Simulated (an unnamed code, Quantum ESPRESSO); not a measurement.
# CeS (Fm-3m): phonons and their coupling to the electrons, part 4 of 4

Wanted: the coupling constant λ of CeS (Fm-3m) at ambient pressure.

Quantum ESPRESSO 7.5; DFT PBEsol, scalar-relativistic, plane waves, PseudoDojo norm-conserving, 4f in core pseudopotentials.

So far, logarithmic mean frequency weighted by the coupling (K): step 10 (sums over the zone) 159. Also electron-phonon coupling constant: step 10 0.548.

## (11) The same in the unnamed code (continued)

Level of this step: DFT PBEsol, scalar-relativistic, plane waves, norm-conserving pseudopotentials, 4f in core (unnamed code).

The alpha^2 F has structure finer than the step of the table below, so its rows give means over 1 meV, whole bins alone (the curve runs from 0.067 to 34.0 meV). Peaks (meV: height): 11.1: 1.13, 11.9: 1.00, 33.2: 2.18, 33.5: 1.31.

Table of alpha^2 F by phonon energy; means over each step:

phonon energy (meV), alpha^2 F and a bar:
```
        1       0.00 
        2       0.00 
        3       0.01 
        4       0.01 
        5       0.01 
        6       0.02 
        7       0.02 #
        8       0.03 #
        9       0.06 ##
       10       0.24 #######
       11       0.80 #####################
       12       0.74 ####################
       13       0.43 ############
       14       0.10 ###
       15       0.00 
       16       0.00 
       17       0.00 
       18       0.00 
       19       0.00 
       20       0.00 
       21       0.00 
       22       0.00 
       23       0.00 
       24       0.00 
       25       0.00 
       26       0.00 
       27       0.00 
       28       0.00 
       29       0.00 
       30       0.00 
       31       0.00 
       32       0.46 ############
       33       1.11 ##############################
```

## (12) The two compared: QE PseudoDojo and the unnamed code, PseudoDojo

Worked out from the results:

```
root-mean-square difference             : 0.24 cm⁻¹
largest difference                      : 0.35 cm⁻¹
root-mean-square difference on the path : 0.2 cm⁻¹
largest difference on the path          : 0.4 cm⁻¹
```

The 12 of 45 modes that differ most. Frequencies side by side:

```csv
q (reciprocal lattice),mode,QE PseudoDojo (cm⁻¹),"unnamed code, PseudoDojo (cm⁻¹)"
0 0 0,4,268,268.3
0 0 0.25,5,269.9,270.2
0 0 0.25,6,269.9,270.2
0 0 -0.5,4,261.7,262.1
0 0 -0.5,5,261.7,262.1
0 0 -0.5,6,272.1,272.4
0 0.25 0.25,1,53.63,53.94
0 0.25 0.25,2,53.63,53.94
0 0.25 0.25,6,273.5,273.8
0 0.25 -0.25,5,267.9,268.2
0 0.25 -0.25,6,270.9,271.2
0.25 -0.5 -0.25,6,267.3,267.7
```

The two runs side by side. Further quantities:

```csv
quantity,QE PseudoDojo,"unnamed code, PseudoDojo"
λ,0.548,0.556
ω_log (K),159.4,154.8
```

The interpolated bands of the two lie on top of each other.

At the solved wavevectors the largest difference (acoustic modes at Γ apart) is 0.1 % of the highest mode.

## (13) Results

| Quantity | Value |
| --- | --- |
| space group after relaxation | Fm-3m |
| volume per atom | 24.3 Å³ |
| highest optical zone-centre mode (no LO-TO term) | 268.0 cm⁻¹ |
| q mesh | 4×4×4 |
| lowest mode on the q mesh (acoustic ones at the zone centre apart) | 53.6 cm⁻¹ |
| zero-point energy per atom | 32.8 meV |
| heat capacity at 300 K | 23.2 J/(mol atoms K) |
| vibrational entropy at 300 K | 33.8 J/(mol atoms K) |
| coupling constant for broadenings of 0.01 to 0.04 Ry | 0.52 to 0.59 |
| logarithmic mean frequency over the same range | 159 to 160 K |
| imaginary modes on the q mesh | none |
| largest difference from the unnamed code, PseudoDojo | 0.35 cm⁻¹ |

λ is about 0.54 and holds within 15 % over the middle broadenings, a moderate coupling. λ is 0.55 by Gaussian broadening on the dense mesh and 0.56 by the unnamed code's sums without a broadening; neither is converged in the meshes. CeS (Fm-3m) is dynamically stable on the 4×4×4 mesh; its spectrum reaches 275 cm⁻¹. At the PBEsol level the optical modes of CeS (Fm-3m) at the zone centre lie at 268 cm⁻¹. QE PseudoDojo and the unnamed code, PseudoDojo agree to 0.35 cm⁻¹ (0.1 % of the highest mode compared) on all solved modes but the acoustic ones at Γ, without the LO-TO term. These are harmonic frequencies at zero temperature: anharmonic shifts and linewidths and thermal expansion are left out. Spin-orbit coupling is left out, which can matter for the heavy elements here. In a metal the frequencies hang on the k mesh and the smearing, most of all near Kohn anomalies. The runs are without spin polarisation, although the cell has an odd electron count or an open d or f shell, so a magnetic state was not tested. The 4f electrons are frozen in the core as for a trivalent ion, in files made for PBE, so their moments and any magnetic order are left out. The relaxation ran at 40 Ry, under the 52 Ry recommended for these files; the stress of so short a basis can leave the cell about one per cent too small. The unnamed code warns that the cutoff lies 23 % under the one recommended for these files; agreement at one cutoff is not convergence.

Measured cost: 9.1 min on 4 threads of Arm Neoverse V1, shared host (unnamed code, DFPT phonons and electron-phonon coupling, PBEsol, CeS, 2 atoms, k-mesh 12×12×12, cutoff 544.2 eV, q-mesh 4×4×4).

[Host names and launcher messages were left out of these logs when they were recorded.]

[Logs are printed without paths, hosts, clocks, repeated set-up lines and the standing remarks that a program may print on its own settings, such as how far it seeks lower states.]

[Hosts, paths, dates, database ids (printed as entryN), source tags and the programs' standing remarks are cut or masked in the printed files.]
